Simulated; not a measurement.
# SiRh: optical spectrum from first principles

Aim: the dielectric function of SiRh, and the optical constants that follow from it.

Calculated with an electronic-structure code; DFT, PBEsol, plane-wave PAW, default files, scalar-relativistic, independent-particle optical response without local fields.

**1. Starting point**

Symmetry: P2_13, No. 198, cubic system. Conventional cell: a = 4.686 Å, b = 4.686 Å, c = 4.686 Å, α = 90.00°, β = 90.00°, γ = 90.00°. Nearest to Rh lie 7 Si at 2.48 to 2.53 Å. Nearest to Si lie 7 Rh at 2.48 to 2.53 Å. Farther neighbours are not listed.

Coordinates:

```cif
data_structure
_symmetry_space_group_name_H-M 'P2_13'
_symmetry_Int_Tables_number 198
_cell_length_a 4.6861
_cell_length_b 4.6861
_cell_length_c 4.6861
_cell_angle_alpha 90.000
_cell_angle_beta 90.000
_cell_angle_gamma 90.000
_cell_volume 102.90
loop_
_atom_site_label
_atom_site_type_symbol
_atom_site_symmetry_multiplicity
_atom_site_Wyckoff_symbol
_atom_site_fract_x
_atom_site_fract_y
_atom_site_fract_z
_atom_site_occupancy
Rh1 Rh 4 a 0.15329 0.15329 0.15329 1
Si1 Si 4 a 0.84190 0.84190 0.84190 1
```

**2. Ground state and bands**

The self-consistent density comes first; it also tells whether there is a gap, which decides the occupations and the need for a Drude term.

This step: DFT, PBEsol, plane-wave PAW, default files, scalar-relativistic, ground state.

File input.yaml:

```yaml
crystal:
  lattice:
    - [4.68607869, 0.0, 0.0]
    - [0.0, 4.68607869, 0.0]
    - [0.0, 0.0, 4.68607869]
  atoms:
    - { symbol: Rh, position: [0.15329273, 0.15329273, 0.15329273] }
    - { symbol: Rh, position: [0.34670727, 0.84670727, 0.65329273] }
    - { symbol: Rh, position: [0.65329273, 0.34670727, 0.84670727] }
    - { symbol: Rh, position: [0.84670727, 0.65329273, 0.34670727] }
    - { symbol: Si, position: [0.84190112, 0.84190112, 0.84190112] }
    - { symbol: Si, position: [0.65809888, 0.15809888, 0.34190112] }
    - { symbol: Si, position: [0.34190112, 0.65809888, 0.15809888] }
    - { symbol: Si, position: [0.15809888, 0.34190112, 0.65809888] }
kpoints:
  mp_grid: { grid: [5, 5, 5] }
  band_path:
    path:
      - [[0.0, 0.0, 0.0], [0.0, 0.5, 0.0], [0.5, 0.5, 0.0], [0.0, 0.0, 0.0], [0.5, 0.5, 0.5], [0.0, 0.5, 0.0]]
      - [[0.5, 0.5, 0.0], [0.5, 0.5, 0.5]]
    npoints: 11
scf:
  occupations: { method: fermi_dirac, width: 0.05 }
  n_extra_bands: 12
hamiltonian:
  xc: pbesol
  pseudopotentials: { kind: paw }
output:
  forces: true
  stress: true
  populations: true
  write_bands: true
  write_density: true
  write_potential: true
  elf: true
  volumetric_format: npy
```

Started as:

```bash
> dft run input.yaml --threads 8 --pin off --max-ram 16384MiB --backend cpu --events-out ev --progress --plain --runs-dir out
```

Numbers of over 12 decimals in the logs are rounded to 6 here.

What it wrote:

```text
scf.n_extra_bands = 12 over 42 filled bands (N_el = 84.0): the run solves 54 bands
Engine: dft, aarch64-unknown-linux-gnu
Pseudopotentials: kind: paw
Pseudopotential: Rh, paw, valence charge 17, recommended cutoff 420 eV (normal), Rh.paw
Pseudopotential: Si, paw, valence charge 4, recommended cutoff 420 eV (normal), Si.paw
Functional definition: PBEsol
  exchange = pbesol_x
  correlation = pbesol_c
Crystal: 8 atoms, lattice volume = 102.903 Å³
Basis set: ecut = 420 eV, 2007 PW (Γ), exchange–correlation on 64×64×64 points (8 copies of the dense FFT grid, shifted against one another)
Bands: 54, of which v1, the nominal top of the filled ones, is band 42 counted from 1 (41 counted from 0)
Symmetry: 12 space group operations
Space group: P213 (ITA 198), of the structure as read, at distance tolerance 4.7e-5 Å
k-points: 11 of 125 (time reversal used)
Non-local potential: Rh, projectors of the file, l = 0: 3, l = 1: 2, l = 2: 2, l = 3: 1
Non-local potential: Si, projectors of the file, l = 0: 2, l = 1: 2, l = 2: 2
PAW form: soft (Blöchl's): semilocal exchange-correlation on the pseudo side does not see the compensation charge
PAW frozen core: Rh, regenerated for the run's functional, and the local potential with it (the file was generated under x = pbe(κ = 0.804, μ = 0.219515), c = pbe(β = 0.066725))
PAW frozen core: Si, regenerated for the run's functional, and the local potential with it (the file was generated under x = pbe(κ = 0.804, μ = 0.219515), c = pbe(β = 0.066725))
PAW one-centre angular grid: Rh, 590 points (default); XC on 64 Gauss nodes
PAW one-centre angular grid: Si, 110 points (default); XC on 64 Gauss nodes
Initial density: superposition of atomic densities (neutral atoms: chi_scale 0, normalization atom), corrected by the library's trained network
Initial wavefunctions: pseudopotential atomic-orbital guess
Functional: x = pbesol(κ = 0.804, μ = 0.123457), c = pbesol(β = 0.046)
SCF iter   1: F=—  HF=-27848.037549 eV  |F-HF|=—  |Δ(HF+E_count)|=         —  Δρ=8.83e-3  dr2=4.46e-2  ethr=1.77e-3  ⟨swp⟩=6.0  Hψ=2327  notcnv=0  defer=3
preconditioner: auto → Resta (q_TF=auto, 2.638 Å⁻¹)  ε∞=11.0  [insulator: Δε(μ)=0.199 eV  Ē_g=8.338 eV  σ=0.050 eV  W_gap=0.64  n_scr=26 (ndim 8)  ℏωp=26.4 eV  f_vac=0.000  D(μ)=1.16/eV (n_scr^D=6)  ε∞_Penn≈11.0]
SCF iter   2: F=—  HF=-27848.030768 eV  |F-HF|=—  |Δ(HF+E_count)|=   6.78e-3  Δρ=4.20e-3  dr2=8.32e-3  ethr=5.31e-5  ⟨swp⟩=2.4  Hψ=987  notcnv=0  defer=22
SCF iter   3: F=—  HF=-27848.029524 eV  |F-HF|=—  |Δ(HF+E_count)|=   1.24e-3  Δρ=7.30e-4  dr2=2.97e-4  ethr=9.90e-6  ⟨swp⟩=2.0  Hψ=749  notcnv=0  defer=22
SCF iter   4: F=—  HF=-27848.029489 eV  |F-HF|=—  |Δ(HF+E_count)|=   3.50e-5  Δρ=1.36e-4  dr2=1.64e-5  ethr=3.54e-7  ⟨swp⟩=2.2  Hψ=861  notcnv=0  defer=22
SCF iter   5: F=—  HF=-27848.029517 eV  |F-HF|=—  |Δ(HF+E_count)|=   2.77e-5  Δρ=1.91e-5  dr2=3.07e-7  ethr=1.96e-8  ⟨swp⟩=2.0  Hψ=835  notcnv=0  defer=22
SCF iter   6: F=-27848.029516 eV  HF=-27848.029516 eV  |F-HF|=2.50e-9  |Δ(HF+E_count)|=   7.92e-8  Δρ=3.75e-6  dr2=9.54e-9  ethr=1.19e-10  ⟨swp⟩=12.5  Hψ=3854  notcnv=0
SCF 1 converged in 6 iterations: F = -27848.029516 eV  dr2 = 9.54e-9
  greatest PAW one-centre occupation: 1.000 electrons in one spin orbital (limit 2), on the Rh atom at site 3 (counted from 0), in its partial waves of l = 0
NSCF: frozen V_eff on 68 k-points
SCF converged after 6 iterations
Free energy (F): -27848.029516 eV
Harris-Foulkes:  -27848.029516 eV  (|F-HF|=2.50e-9)
Internal energy: -27848.018763 eV  (E = F + TS)
E sigma→0 (E₀):  -27848.024139 eV
Entropy (-TS):   -0.010754 eV (-1.344 meV/atom)
Fermi energy:    18.222391 eV
--- Per-component energies (eV) ---
  E_band       = -448.717435
  E_kinetic    = 2485.143945
  E_local      = -8407.244593  (includes V_loc(G=0)·N_el)
  E_nonlocal   = 1523.194390
  E_hartree    = 3183.629954
  E_xc         = -1113.613624
  E_vxc        = -1315.945176  (∫ρ·V_xc dr)
  E_paw        = -16093.551772  (= ΣΔE_a)
  E_vpaw       = -1101.129469  (= ΣTr[D̂ρ^β])
  E_aug_tail   = 0.003235  (compensation charges beyond the density's cutoff)
  E_ewald      = -9426.811340
  E_core_change = 1.231041  (= ΣΔE_core)
  E_smearing   = -0.010754  (= −TS)
  E_closure    = 0.000000  (closes the sum)
  Σ components = -27848.029516   (vs F -27848.029516, Δ=0.00e0)
--- Forces (eV/Å), atoms counted from 1 ---
  atom   1  Rh    -0.02005596    -0.02005596    -0.02005596
  atom   2  Rh     0.02005596     0.02005596    -0.02005596
  atom   3  Rh    -0.02005596     0.02005596     0.02005596
  atom   4  Rh     0.02005596    -0.02005596     0.02005596
  atom   5  Si     0.00291930     0.00291930     0.00291930
  atom   6  Si    -0.00291930    -0.00291930     0.00291930
  atom   7  Si     0.00291930    -0.00291930    -0.00291930
  atom   8  Si    -0.00291930     0.00291930    -0.00291930
  max |Σ_I F_I| component: 9.58e-17 eV/Å
--- Stress (GPa, compression-positive) ---
       -2.149040      -0.000000       0.000000
       -0.000000      -2.149040       0.000000
        0.000000       0.000000      -2.149040
  P = ⅓ Tr σ = -2.1490 GPa (-21.490 kbar)
--- Band table (eV; the first three rows and the last of 11) ---
  k-point 0: bands = [... 38 lower, 16.7987, 16.7987, 18.2796, 18.2796, 18.2796, 20.5252, 20.5252, 20.5252, ... 8 higher]
  k-point 1: bands = [... 38 lower, 16.9072, 17.1364, 17.9736, 18.0505, 19.1314, 20.0024, 20.3027, 20.8845, ... 8 higher]
  k-point 2: bands = [... 38 lower, 17.0272, 17.1494, 17.5418, 17.6812, 19.5346, 19.9468, 19.9475, 20.2193, ... 8 higher]
  k-point 10: bands = [... 38 lower, 16.2810, 16.4510, 17.4924, 17.6038, 18.2563, 18.4781, 21.2332, 21.6065, ... 8 higher]
--- Löwdin populations: 8 sites ---
  site symbol       q [e]
     0     Rh     16.8645
     1     Rh     16.8645
     2     Rh     16.8645
     3     Rh     16.8645
     4     Si      3.9445
     5     Si      3.9445
     6     Si      3.9445
     7     Si      3.9445
  spilling = 0.009092 (of n_electrons = 84.000000)
```

Run time: 3.7 s. Hardware: 8 threads of Arm Neoverse V2, shared host; peak memory 0.69 GiB; 24 s of CPU time.

Read-outs, printed or worked out from the files:

```
free energy         : -27848.0295 eV
Fermi energy        : 18.22 eV
electrons           : 84
symmetry operations : 12
pressure            : -2.149 GPa
volume              : 102.9 Å³
gap on the path     : 0 eV
```

There are states at the Fermi level within the smearing, so the occupations stay smeared and the carriers get a Drude term. The cell is left with a pressure of -2.1 GPa and forces up to 0.03 eV/Å, as it stands unrelaxed at this level.

Electronic bands along the path, in eV, zero at the Fermi level; # counts the bands kept:

```tsv
point	#23	#24	#25	#26	#27	#28	#29	#30
Γ	-1.42	-1.42	0.06	0.06	0.06	2.30	2.30	2.30
0.45 of the way	-1.28	-1.10	-0.28	-0.23	1.03	1.74	2.04	2.66
X	-1.11	-1.11	-0.71	-0.71	1.50	1.50	1.79	1.79
0.45 of the way	-1.23	-1.23	-0.56	-0.56	1.29	1.29	2.33	2.33
M	-1.71	-1.71	0.00	0.00	0.63	0.63	2.31	2.31
0.45 of the way	-1.50	-1.08	-0.83	-0.30	0.99	1.74	2.37	2.53
Γ	-1.42	-1.42	0.06	0.06	0.06	2.30	2.30	2.30
0.45 of the way	-1.69	-1.05	-0.83	-0.27	0.80	1.70	1.90	2.80
R	-1.99	-1.99	-0.46	-0.46	-0.46	-0.46	4.20	4.20
0.55 of the way	-1.44	-1.44	-0.72	-0.72	1.15	1.15	2.14	2.14
X	-1.11	-1.11	-0.71	-0.71	1.50	1.50	1.79	1.79
jump to M	-1.71	-1.71	0.00	0.00	0.63	0.63	2.31	2.31
0.45 of the way	-1.77	-1.77	-0.46	-0.46	0.40	0.40	2.62	2.62
R	-1.99	-1.99	-0.46	-0.46	-0.46	-0.46	4.20	4.20
```

Electrostatic potential energy in the ac plane at fractional y = 0.153, with atoms of Rh and Si within 0.2 Å of it. With pseudopotentials it is smooth inside the atoms' cores, unlike the true potential.

Values in eV, 14 rows by 14 columns, each cell a mean:
```
 15   9   6  10  16  18  19  16  11   8  11  16  18  18
 18  16  15  16  18  19  18  14   5   0   6  14  17  18
 17  15  14  15  17  18  18  14   6   2   7  14  17  18
 15  11   8  11  15  17  18  16  13  11  13  16  18  18
 14   8   5   8  13  17  18  18  17  16  17  18  19  18
 15  11   8  11  14  17  18  17  15  14  15  17  18  18
 17  15  14  15  17  18  17  12   5   0   4  12  17  18
 18  17  16  17  18  18  14  -2 -24 -33 -24  -1  13  18
 15  10   7  11  16  17  11 -14 -39 -48 -40 -12  10  17
  2 -18 -27 -16   5  14  11 -12 -38 -47 -38 -11  10  14
-23 -52 -59 -50 -16  10  14   2 -18 -27 -19   2  13   9
-35 -58 -59 -59 -27   7  16  13   7   3   7  13  15   6
-26 -54 -58 -52 -18  10  18  18  16  15  16  17  17   9
 -2 -26 -35 -23   2  16  19  18  16  15  16  18  18  15
```
Atoms in or near the plane, at fractional coordinates: Rh at (0.15, 0.15), Si at (0.66, 0.34).

ELF in the ac plane at fractional y = 0.153, with atoms of Rh and Si within 0.2 Å of it. It is the smooth field of the valence electrons, not physical close to the nuclei.

Ten even steps from '_' (0.20) to '@' (0.77), each cell a mean:
```
__....____________..........
::::::::::..____..::::..::::
--==++++==::____..::::..::--
==++**##++::..______....::::
--++####++::......::::......
::++####++::::--++**==::____
::++****==::--**####**==..__
::------::--++++--....====::
..........--##++..::__==**--
::==**==..--##**......**##--
++%%@@%%==::**%%==::==##++::
##@@@@@@**..--######**++::..
++%%@@@@==__..--++++==--..__
::++##++..____............__
```
Atoms in or near the plane, at fractional coordinates: Rh at (0.15, 0.15), Si at (0.66, 0.34).

**3. Spectrum**

With the density converged, the vertical transitions are summed over the zone.

This step: DFT, PBEsol, plane-wave PAW, default files, scalar-relativistic, independent-particle optical response without local fields.

input.yaml, the sections that differ from step 2:

```yaml
kpoints:
  mp_grid: { grid: [6, 6, 6] }
scf:
  occupations: { method: fermi_dirac, width: 0.05 }
output:
  optics:
    e_range: [0, 20]
    de: 0.05
    sigma: 0.1
    drude_damping: 0.05
    nscf_kmesh: { grid: [8, 8, 8] }
    bands: { spectra_wanted_up_to: 20 }
# crystal, hamiltonian: as in step 2
```

What it wrote:

```text
[...]
Crystal: 8 atoms, lattice volume = 102.903 Å³
Basis set: ecut = 420 eV, 2007 PW (Γ)
Bands: 51, of which v1, the nominal top of the filled ones, is band 42 counted from 1 (41 counted from 0)
[... 1 set-up line as in the run before ...]
[...]
k-points: 24 of 216 (time reversal used)
[...]
SCF iter   1: F=—  HF=-27848.037958 eV  |F-HF|=—  |Δ(HF+E_count)|=         —  Δρ=8.82e-3  dr2=4.44e-2  ethr=1.77e-3  ⟨swp⟩=6.5  Hψ=4711  notcnv=0  defer=2
[...]
SCF iter   9: F=-27848.029774 eV  HF=-27848.029774 eV  |F-HF|=0.00e0  |Δ(HF+E_count)|=  4.37e-11  Δρ=1.33e-7  dr2=7.44e-12  ethr=1.00e-12  ⟨swp⟩=7.0  Hψ=4117  notcnv=0
SCF 1 converged in 9 iterations: F = -27848.029774 eV  dr2 = 7.44e-12
[...]
NSCF: frozen V_eff on 45 k-points
output.optics: what the bands over the 101 summed would add to eps1, eps2 and the energy-loss function is held between a lower and an upper bound (8 Lanczos steps). eps1, eps2 and their loss function (loss_summed_bands) are given on every row as the summed bands alone make them. Along an axis, on a row where the two bounds hold the loss function to about 1 % of the greater of itself and 0.5 % of |1/eps|, its cell (loss_completed) is given, with the completed eps1 and eps2 that it is formed of (a cell that is left empty reads nan in the table and null in the record). The two bounds hold it so along every axis on all 400 rows up to 20.000 eV. [rest of the remark cut]
SCF converged after 9 iterations
Free energy (F): -27848.029774 eV
[...]
Internal energy: -27848.018593 eV  (E = F + TS)
E sigma→0 (E₀):  -27848.024183 eV
Entropy (-TS):   -0.011182 eV (-1.398 meV/atom)
Fermi energy:    18.255263 eV
[...]
--- Band table (eV; the first three rows and the last of 24) ---
  k-point 0: bands = [... 38 lower, 16.7987, 16.7987, 18.2795, 18.2795, 18.2795, 20.5251, 20.5251, 20.5251, ... 5 higher]
  k-point 1: bands = [... 38 lower, 16.8749, 17.1358, 18.0082, 18.1182, 18.9545, 20.0649, 20.3555, 20.8404, ... 5 higher]
  k-point 2: bands = [... 38 lower, 17.0409, 17.0715, 17.7064, 17.7992, 19.4720, 19.9362, 20.0763, 20.4449, ... 5 higher]
  k-point 23: bands = [... 38 lower, 16.2330, 16.2330, 17.7584, 17.7584, 17.7584, 17.7584, 22.4209, 22.4209, ... 5 higher]
```

Elapsed: 2.1 min, on 8 threads; peak memory 2.5 GiB; 15 min of CPU time.

Read-outs, printed or worked out from the files:

| Item | Value |
| --- | --- |
| main peak of the optical conductivity above 1 eV, first axis | 7.141 eV |
| Drude plasma energy, first axis | 1.523 eV |
| bands summed | 101 |
| spectra valid up to | 28.49 eV |
| program's estimate of the k-sum error in Im epsilon | 0.03 % |
| electrons in the f-sum | 53.58 |

The Im ε, any direction has structure finer than the step of the table below, so its rows give means over 0.5 eV, whole bins alone (the curve runs from 0.3 to 20 eV). Peaks (eV: height): 1.05: 46.3, 2.40: 21.7.

Im ε, any direction against photon energy; means over each step:

photon energy (eV), Im ε, any direction and a bar:
```
      1.0       41.0 ##############################
      1.5       14.9 ###########
      2.0       13.7 ##########
      2.5       20.1 ##############
      3.0       14.8 ##########
      3.5       12.7 #########
      4.0       11.2 ########
      4.5       13.4 #########
      5.0       12.1 ########
      5.5       12.2 #########
      6.0       13.0 #########
      6.5       12.7 #########
      7.0       12.5 #########
      7.5       10.1 #######
      8.0        8.5 ######
      8.5        7.8 #####
      9.0        6.4 ####
      9.5        5.6 ####
     10.0        5.1 ###
     10.5        4.5 ###
     11.0        3.9 ##
     11.5        3.8 ##
     12.0        3.5 ##
     12.5        3.3 ##
     13.0        2.9 ##
     13.5        2.3 #
     14.0        2.0 #
     14.5        1.8 #
     15.0        1.5 #
     15.5        1.5 #
     16.0        1.3 
     16.5        1.2 
     17.0        1.1 
     17.5        1.0 
     18.0        0.9 
     18.5        0.9 
     19.0        0.8 
     19.5        0.8
```

Re ε, any direction against photon energy:

```tsv
photon energy (eV)	Re ε, any direction
0.5	34.5
1.0	24.8
1.5	4.48
2.0	16.4
2.5	9.40
3.0	4.90
3.5	5.51
4.0	6.70
4.5	7.37
5.0	3.23
5.5	3.34
6.0	2.90
6.5	0.0377
7.0	0.140
7.5	-3.24
8.0	-2.65
8.5	-2.94
9.0	-3.70
9.5	-2.53
10.0	-2.83
10.5	-2.50
11.0	-2.39
11.5	-2.00
12.0	-2.05
12.5	-2.10
13.0	-2.20
13.5	-2.15
14.0	-1.84
14.5	-1.70
15.0	-1.41
15.5	-1.25
16.0	-1.19
16.5	-0.977
17.0	-0.833
17.5	-0.772
18.0	-0.639
18.5	-0.482
19.0	-0.389
19.5	-0.328
20.0	-0.179
```

Values under 1 per cm are given as 1. Absorption coefficient, any direction against photon energy:

```tsv
photon energy (eV)	absorption coefficient, any direction (1/cm)
0.500	27023
1.000	3.7e5
1.500	3.2e5
2.000	3.4e5
2.500	6.5e5
3.000	6.9e5
3.500	7.3e5
4.000	7.0e5
4.500	9.5e5
5.000	1.1e6
5.500	1.2e6
6.000	1.4e6
6.500	1.7e6
7.000	1.8e6
7.500	2.0e6
8.000	1.9e6
8.500	2.0e6
9.000	2.1e6
9.500	2.0e6
10.000	2.1e6
10.500	2.1e6
11.000	2.1e6
11.500	2.1e6
12.000	2.1e6
12.500	2.2e6
13.000	2.3e6
13.500	2.2e6
14.000	2.1e6
14.500	2.1e6
15.000	2.0e6
15.500	2.0e6
16.000	1.9e6
16.500	1.9e6
17.000	1.8e6
17.500	1.8e6
18.000	1.7e6
18.500	1.6e6
19.000	1.5e6
19.500	1.5e6
20.000	1.3e6
```

The refractive index n and extinction k by photon energy:

```tsv
photon energy (eV)	n	k
1	6.19	3.67
2	4.38	1.68
3	3.16	2.26
4	3.11	1.73
5	2.74	2.07
6	2.83	2.26
7	2.51	2.48
8	1.74	2.39
9	1.32	2.33
10	1.21	2.07
11	1.04	1.86
12	0.982	1.73
13	0.874	1.72
14	0.647	1.50
15	0.567	1.31
16	0.507	1.20
17	0.503	1.04
18	0.468	0.926
19	0.474	0.784
20	0.490	0.648
```

Loss function −Im 1/ε at q → 0, any direction against energy loss; read off at these points:

```tsv
energy loss (eV)	loss function −Im 1/ε at q → 0, any direction
0.5	0.00512
1.0	0.0170
1.5	0.0711
2.0	0.0304
2.5	0.0401
3.0	0.0627
3.5	0.0660
4.0	0.0670
4.5	0.0556
5.0	0.0814
5.5	0.0773
6.0	0.0742
6.5	0.0774
7.0	0.0802
7.5	0.0932
8.0	0.109
8.5	0.114
9.0	0.119
9.5	0.147
10.0	0.151
10.5	0.170
11.0	0.187
11.5	0.205
12.0	0.216
12.5	0.214
13.0	0.217
13.5	0.232
14.0	0.271
14.5	0.294
15.0	0.355
15.5	0.394
16.0	0.420
16.5	0.497
17.0	0.585
17.5	0.632
18.0	0.747
18.5	0.866
19.0	1.06
19.5	1.07
20.0	1.46
```

From ε follow the optical constants at some laser and lamp lines:

```tsv
wavelength (nm)	n	k	R (%)	1/α
1064	4.75	4.379	63.7	19 nm
800	3.10	1.845	38.6	34 nm
633	4.36	1.571	44.1	32 nm
365	3.16	2.069	41.4	14 nm
308	3.14	1.738	37.7	14 nm
248	2.74	2.073	40.1	9.5 nm
193	2.65	2.510	46.0	6.1 nm
```

A polished face would reflect 47 % of daylight and look light grey (CIE x = 0.305, y = 0.329 under D65).

**4. Outcome**

| Property | Result |
| --- | --- |
| gap on the path | 0 eV |
| main peak of the optical conductivity above 1 eV, first axis | 7.14 eV |
| Drude plasma energy, first axis | 1.52 eV |

**Reading.** At this level (PBEsol, independent particles) SiRh is a metal with a Drude plasma energy of 1.5 eV; it reflects 47 % at 550 nm. Along x the bare Drude plasma energy is 1.5 eV; Re ε first rises through zero at 0.25 eV, far lower, because interband transitions screen the carriers. Im ε is 22 there, so the loss peak at that energy is weak. A polished face would reflect 47 % of daylight and look light grey (CIE x = 0.305, y = 0.329 under D65). In the base run ε includes the program's bounded estimate of what the bands above those summed add. The carriers' damping of 0.05 eV is typed, not computed; at 0.8 eV the carriers give 1 % of Im ε along the first axis; the rest comes from the sum over bands, which at low energy also holds close bands and the noise of the mesh. The Fermi-Dirac width of 0.05 eV acts as an electron temperature of 580 K in the carriers' term.

[Logs are printed without paths, hosts, clocks, repeated set-up lines and the standing remarks that a program may print on its own settings, such as how far it seeks lower states.]

[Hosts, paths, dates, database ids (printed as entryN), source tags and the programs' standing remarks are cut or masked in the printed files.]
